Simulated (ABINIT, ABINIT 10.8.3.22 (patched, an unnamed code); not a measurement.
## A GW run on AlN (F-43m) in ABINIT, with inputs changed

A base run on AlN (F-43m), then changed inputs.

Program: ABINIT 10.8.3.22 (patched build). Level of theory: PBE and many-body steps on it, plane waves. Results are calculated unless marked as measured.

Report form: the programs' logs are mostly left out.

## 1. Set-up

The structure is cubic, space group F-43m (No. 216). Conventional cell: a = 4.368 Å, b = 4.368 Å, c = 4.368 Å, α = 90.00°, β = 90.00°, γ = 90.00°. Nearest to Al lie 4 N at 1.89 Å. Nearest to N lie 4 Al at 1.89 Å. Farther neighbours and most contacts between anions are not listed.

The cell and positions are those that the Materials Project relaxed with its own functionals (PBE, PBE+U or r2SCAN), kept fixed. This is not the form that AlN usually takes at ambient conditions.

## 2. Screening, 6×6×6 mesh, 29 bands, screening to 141.5 eV

This step: ABINIT 10.8.3.22 (patched build); RPA screening on PBE, plane waves, norm-conserving pseudopotentials.

The RPA dielectric matrix is built and inverted for each q.

Input file run.abi:

```
acell 3*1.0 Angstrom
rprim 
  -0.000000000000 2.183993559600 2.183993559600
  2.183993559600 -0.000000000000 2.183993559600
  2.183993559600 2.183993559600 -0.000000000000
ntypat 2
znucl 13 7
natom 2
typat 1 2
xred 
  0.000000000000 0.000000000000 0.000000000000
  0.750000000000 0.750000000000 0.750000000000
pp_dirpath "pseudos"
pseudos "Al.upf, N.upf"
ecut 36
ngkpt 6 6 6
nshiftk 1
shiftk 0 0 0
kptopt 1
chksymbreak 0
istwfk *1
occopt 1
irdwfk 1
optdriver 3
nband 29
ecuteps 5.2
inclvkb 2
awtr 1
symchi 1
indata_prefix "in"
outdata_prefix "out"
tmpdata_prefix "tmp"
```

Launch:

```bash
$ abinit run.abi > log
```

Elapsed: 25 s, on 1 MPI rank of Arm Neoverse V1, shared host; peak memory 0.17 GiB.

Numbers from this step:

* ε∞ with local fields, on this mesh, along the program's q direction: 4.369
* the same without local fields: 4.793
* plasma frequency: 23.01 eV
* plane waves in the screening matrix: 65

Local fields lower ε∞ by 9 %.

## 3. Base

The self-energy is evaluated for the states that the input lists, and the levels follow from it, in one-shot runs by the linearised quasiparticle equation.

This step: G0W0 on PBE, plane waves, norm-conserving pseudopotentials.

run.abi: that of step 2 with these lines changed.

```diff
@@ -23,8 +23,17 @@
 irdwfk 1
-optdriver 3
+optdriver 4
 nband 29
+gwcalctyp 0
+ecutsigx 36
+symsigma 1
+nkptgw 2
+kptgw 
+  0.0000000000 0.0000000000 0.0000000000
+  0.5000000000 0.5000000000 0.0000000000
+bdgw 
+  2 8
+  3 6
 ecuteps 5.2
-inclvkb 2
-awtr 1
-symchi 1
+irdscr 1
+ppmodel 1
 indata_prefix "in"
```

Launch:

```bash
$ abinit run.abi > log
```

Wall time 4.5 s (1 MPI rank); peak memory 0.18 GiB.

This step gave:

| Property | Result |
| --- | --- |
| G0W0 gap on the points computed | 4.275 eV |
| starting gap on the mesh | 3.325 eV |
| k of the valence top | 0, 0, 0 |
| k of the conduction bottom | 0.5, 0.5, 0 |
| Z at the valence top | 0.791 |
| Z at the conduction bottom | 0.837 |
| least direct G0W0 gap on the computed points | 5.441 eV |

The gap on the mesh goes from 3.32 eV to 4.27 eV, a correction of +0.95 eV.

## 4. Scissors in G

run.abi: that of step 3 with these lines changed.

```diff
@@ -38,2 +38,3 @@
 ppmodel 1
+mbpt_sciss 0.5 eV
 indata_prefix "in"
```

Launch:

```bash
$ abinit run.abi > log
```

Run time: 4.5 s. Hardware: 1 MPI rank; peak memory 0.18 GiB.

Numbers from this step:

| Item | Value |
| --- | --- |
| G0W0 gap on the points computed | 4.327 eV |
| starting gap on the mesh | 3.325 eV |
| k of the valence top | 0, 0, 0 |
| k of the conduction bottom | 0.5, 0.5, 0 |
| Z at the valence top | 0.792 |
| Z at the conduction bottom | 0.838 |
| least direct G0W0 gap on the computed points | 5.497 eV |

## 5. Contour deformation on a plasmon-pole file

run.abi: that of step 4 with these lines changed.

```diff
@@ -25,3 +25,3 @@
 nband 29
-gwcalctyp 0
+gwcalctyp 2
 ecutsigx 36
@@ -37,4 +37,2 @@
 irdscr 1
-ppmodel 1
-mbpt_sciss 0.5 eV
 indata_prefix "in"
```

Launch:

```bash
$ abinit run.abi > log
```

It took 2.2 s on 1 MPI rank; peak memory 0.13 GiB.

The run stopped with an error after 2.2 s.

The fault put into this input: contour deformation on a plasmon-pole file.

## 6. The runs together

Times are wall times on 1 MPI rank of Arm Neoverse V1, shared host, good to a factor of about two. A run's time includes the screening step that it read.

```
          run   mesh  bands  screening cutoff (eV)  DFT gap (eV)  gap on the mesh (eV)  direct (eV)  ε∞ used  time
         base  6×6×6     29                  141.5         3.325                 4.275        5.441     4.37  30 s
scissors in G  6×6×6     29                  141.5         3.325                 4.327        5.497     4.37  30 s
```

## 7. Outcome

```
base          : 4.275 eV
scissors in G : 4.327 eV
known limits  : not at the basis limit
```

What this shows: Scissors in G: +0.052 eV against base (keys changed: mbpt_sciss). Bands and cutoff are finite, so the gap is not at the basis limit. The miss can reach some tenths of an eV and take either sign; the mesh is an error of its own. In the G0W0 runs levels were corrected at 2 k points alone, so a gap called «on the mesh» is the least over those, and an edge elsewhere would be missed.

[Paths, hosts, dates, memory and timing lines, banners, echoed tables and standing remarks are left out of the program output.]

[Logs are printed without paths, hosts, clocks, repeated set-up lines and the standing remarks that a program may print on its own settings, such as how far it seeks lower states.]

[Runs of the session that timed out or met a known fault of the program may be left out.]

[Hosts, paths, dates, database ids (printed as entryN), source tags and the programs' standing remarks are cut or masked in the printed files.]

[G0W0 gaps are taken among the corrected bands and points alone; a level outside them can change the order at an edge.]

[Where the unnamed code stands beside ABINIT at settings called matched, ABINIT's density can come from a denser mesh and the files from another edition; pairs whose starting gaps differed by over 0.03 eV were left out, so agreement reads better than it is.]
